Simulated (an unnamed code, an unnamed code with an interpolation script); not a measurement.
An input for the unnamed code (K2PdBr4 (P4/mmm)):

```yaml
crystal:
  lattice:
    - [7.409, 0.0, 0.0]
    - [0.0, 7.409, 0.0]
    - [0.0, 0.0, 4.309]
  atoms:
    - { symbol: K, position: [0.5, 0.0, 0.5] }
    - { symbol: K, position: [0.0, 0.5, 0.5] }
    - { symbol: Pd, position: [0.0, 0.0, 0.0] }
    - { symbol: Br, position: [0.23323, 0.23323, 0.0] }
    - { symbol: Br, position: [0.76677, 0.23323, 0.0] }
    - { symbol: Br, position: [0.76677, 0.76677, 0.0] }
    - { symbol: Br, position: [0.23323, 0.76677, 0.0] }
kpoints:
  mp_grid: { grid: [2, 2, 4] }
hamiltonian:
  xc: lda
  pseudopotentials: { kind: paw, paw: { folder: soft_1 }, xc_functional: pbe }
scf:
  occupations: { method: fixed }
gw:
  n_empty_bands: 796
  ecut_chi: 130.0
  qp_bands: [v16, c1]
  screening: { model: godby_needs }
```

```sh
dft run input.yaml --threads 8 --pin off --max-ram 18432MiB --backend cpu --events-out ev --progress --plain --runs-dir out
```

How long will it take on 8 threads of Intel Xeon at 2.60GHz (Ice Lake), shared host, and how much memory?

It took 9.2 min; on shared hardware allow 4.6 min to 18 min. Peak host memory was 8.9 GiB. The sizes that set the cost: 4615 plane waves a state, 9 irreducible k points, 828 bands summed, 777 plane waves in the screening and 10 SCF cycles.

The screening grows as filled bands × empty bands × pairs of k points, times the square of the screening basis for the matrix.

[Paths, hosts, dates, memory and timing lines, banners, echoed tables and standing remarks are left out of the program output.]

[Logs are printed without paths, hosts, clocks, repeated set-up lines and the standing remarks that a program may print on its own settings, such as how far it seeks lower states.]

[Runs of the session that timed out or met a known fault of the program may be left out.]

[Hosts, paths, dates, database ids (printed as entryN), source tags and the programs' standing remarks are cut or masked in the printed files.]
